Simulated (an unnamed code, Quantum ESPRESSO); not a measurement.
# The valence band of InAs as photoemission sees it, part 3 of 3

What would valence photoemission of InAs look like, and what sets its shape?

What experiments report for this system:
- Spin–orbit splitting, valence-band spin-orbit splitting at Gamma: 0.38 eV (literature data; literature handbook value quoted for comparison with the calculation; temperature not stated). Quoted in “A single-source precursor approach to solution processed indium arsenide thin films”, 2016, pmc:5059786.

The unnamed code and Quantum ESPRESSO 7.5; DFT, PBE, plane-wave PAW, default files, scalar-relativistic (the session's first sound run).

So far. Step 2 (The base run): At this lattice the functional leaves a pressure of 4.3 GPa, which widens the bands against the functional's own equilibrium. At the Fermi level the DOS is 0.00 states/eV a cell, a small value. Step 5 (The same cell in Quantum ESPRESSO): The run ends at a pressure of 3.85 GPa.

The database entry behind the starting cell differs from later determinations by our own check (about 0.4 % short), so it need not match the best structure at ambient conditions.

## Step 7: Projected DOS and spectra (continued)

Maxima picked by a test of local sharpness, so broad peaks and shoulders can be missing; peaks within 0.45 eV of a curve's cut are left out. Valence peaks, by row:

```
photon energy (eV)  binding energy (eV)  height (% of the maximum within 13 eV)  main shell  its share (%)
              21.2                10.37                                   8.828       In 5p          68.52
              21.2                5.674                                   59.28       As 4p          95.76
              21.2                2.024                                     100       As 4p          87.94
              40.8                14.47                                    9427       In 4d          99.96
              40.8                10.32                                     100       In 4d           73.3
              40.8                5.674                                   32.81       As 4p           56.1
              40.8                1.974                                   46.62       As 4p          61.18
              1487                14.47                                    2908       In 4d          99.65
              1487                10.32                                     100       As 4s          67.93
              1487                5.674                                   57.04       As 4p           48.2
              1487                2.074                                   57.93       As 4p          73.38
              5950                14.47                                   794.2       In 4d          98.66
              5950                10.32                                     100       As 4s          83.36
              5950                5.674                                   54.56       In 5s          62.43
              5950                2.174                                   36.33       As 4p          61.43
              8048                14.47                                   544.9       In 4d          98.06
              8048                10.32                                     100       As 4s           85.3
              8048                5.674                                   54.54       In 5s          67.79
              8048                2.224                                   31.41       As 4p          57.27
```

Spectra as before, but with a recipe of its own (widths, and in some runs the light), which changes peak heights and what is resolved: Gaussian 0.6 eV, Lorentzian 0.1 eV plus 0 times the binding energy, unpolarised light, analyser at 54.7°, Fermi edge at 300 K; some photon energies differ too.

## Step 8: Quantum ESPRESSO: bands

The bands are solved at chosen points on the fixed potential.

The input, bands.in:

```
&control
  calculation = 'bands'
  prefix = 'pes'
  outdir = './tmp'
  pseudo_dir = './pp'
  verbosity = 'high'
/
&system
  ibrav = 0
  nat = 2
  ntyp = 2
  ecutwfc = 40.0
  ecutrho = 200.0
  occupations = 'smearing'
  nbnd = 17
  smearing = 'fd'
  degauss = 0.00367
/
&electrons
  conv_thr = 2e-09
  mixing_beta = 0.5
  electron_maxstep = 120
  diago_full_acc = .true.
/
ATOMIC_SPECIES
In 114.8180 in_pbe_v1.4.uspp.F.UPF
As 74.9216 as_pbe_v1.uspp.F.UPF
CELL_PARAMETERS angstrom
 0.000000000 3.018000000 3.018000000
 3.018000000 0.000000000 3.018000000
 3.018000000 3.018000000 0.000000000
ATOMIC_POSITIONS crystal
In 0.000000000 0.000000000 0.000000000
As 0.750000000 0.750000000 0.750000000
K_POINTS crystal
92
 0.00000000 0.00000000 0.00000000 1
 -0.03333333 -0.03333333 0.00000000 1
 -0.06666667 -0.06666667 0.00000000 1
 -0.10000000 -0.10000000 0.00000000 1
 -0.13333333 -0.13333333 0.00000000 1
 -0.16666667 -0.16666667 0.00000000 1
 ! [... 84 more points ...]
 -0.50000000 -0.48333333 0.01666667 1
 -0.50000000 -0.50000000 0.00000000 1
```

Command:

```
$ OMP_NUM_THREADS=1 mpirun -n 4 pw.x -nk 4 -in bands.in > bands.out
```

Electronic bands along the path, in eV, zero at the Fermi level; # counts the bands kept:

```
          point      #1     #2     #3     #4     #5    #6    #7    #8
              Γ  -12.01  -0.28  -0.10  -0.10  -0.10  3.81  3.81  3.81
0.47 of the way  -11.29  -3.58  -1.43  -1.43   2.27  2.65  5.95  5.95
              X   -9.97  -5.97  -2.44  -2.44   1.44  1.97  9.10  9.22
0.53 of the way   -9.96  -5.92  -2.90  -2.33   1.74  2.68  8.11  8.43
              U   -9.98  -5.83  -3.40  -2.07   2.01  4.18  7.24  7.33
      jump to K   -9.98  -5.83  -3.40  -2.07   2.01  4.18  7.24  7.33
0.53 of the way  -11.22  -3.97  -1.96  -0.61   2.17  4.27  4.59  5.07
              Γ  -12.01  -0.28  -0.10  -0.10  -0.10  3.81  3.81  3.81
0.47 of the way  -11.47  -3.58  -0.62  -0.62   1.17  4.49  4.49  4.88
              L  -10.52  -5.90  -1.10  -1.10   0.86  4.59  4.59  6.77
0.47 of the way  -10.28  -5.76  -2.75  -1.68   2.59  3.97  5.66  6.95
              W   -9.91  -5.83  -3.07  -3.00   4.13  4.20  4.92  5.99
0.47 of the way   -9.94  -5.89  -2.81  -2.78   2.49  2.92  7.09  7.45
              X   -9.97  -5.97  -2.44  -2.44   1.44  1.97  9.10  9.22
```

Of the bands kept, 1 crosses the Fermi level on this path.

## Step 9: One cell, several programs

Same cell, functional and SCF mesh; potentials, basis and cutoffs are each program's own. Levels count from each run's own zero.

```
quantity  unnamed  QE
```

## Step 10: Results

| Quantity | Value |
| --- | --- |
| least gap on the mesh and the path | under 0.05 eV or none |
| strongest listed peak within 13 eV of the zero, at 1486.7 eV | 10.3 eV binding, mostly As 4s |
| strongest listed peak within 13 eV of the zero, at 21.2 eV | 2.1 eV binding, mostly As 4p |
| PBE (14 s on 4 threads) | no clear gap, highest Al Kα peak within 13 eV at 10.3 eV (As 4s) |
| spin–orbit (78 s on 4 threads) | no clear gap, highest Al Kα peak within 13 eV at 10.6 eV (As 4s) |
| LDA (14 s on 4 threads) | no clear gap, highest Al Kα peak within 13 eV at 10.5 eV (As 4s) |
| qe | no clear gap, highest Al Kα peak within 13 eV at 10.3 eV (As 4s) |

InAs is without a gap at the base level, and its valence spectrum changes with photon energy as the shells' cross sections do. At 21.2 eV the valence spectrum has its highest listed peaks within 10.8 eV at 2.1 eV (As 4p) and 5.7 eV (As 4p). At 1486.7 eV the valence spectrum has its highest listed peaks within 13 eV at 2.1 eV (As 4p), 5.7 eV (mixed, As 4p leading) and 10.3 eV (As 4s), and the deeper In 4d line at 14.5 eV is higher still (without the spin–orbit splitting that a measurement shows). The shell named is the one with most of the intensity, cross sections included, not always the one with most states there. In the main run, from 1486.7 eV towards hard X-rays the As 4s share grows by 9 points, as its cross section falls more slowly with photon energy than those of the shells it gains on. No difference from the measured values is worked out, since they weren't matched one to one with these outputs. At 21.2 eV the area is led by As 4p (89 %), at 5414.7 eV by In 4d (70 %), a shell that the model's window at 21.2 eV leaves out. These are Kohn–Sham levels; self-energy shifts and satellites are missing. Semilocal functionals underbind filled localised shells, so the In 4d peak should lie deeper in a measurement, and spin–orbit coupling splits d and f lines of heavy atoms. Each run has its own recipe for the spectra (widths, photon energies, in some runs the light), so peak heights and places can differ between runs for that reason too.

[Logs are printed without paths, hosts, clocks, repeated set-up lines and the standing remarks that a program may print on its own settings, such as how far it seeks lower states.]

[Hosts, paths, dates, database ids (printed as entryN), source tags and the programs' standing remarks are cut or masked in the printed files.]

[Maps of the electrostatic potential energy from the unnamed code leave out the sawtooth potential of an applied field or a dipole correction, so their vacuum need not be flat; work functions include it.]

[Peak lists hold at most the 14 tallest peaks of each spectrum; further lines can be left out.]
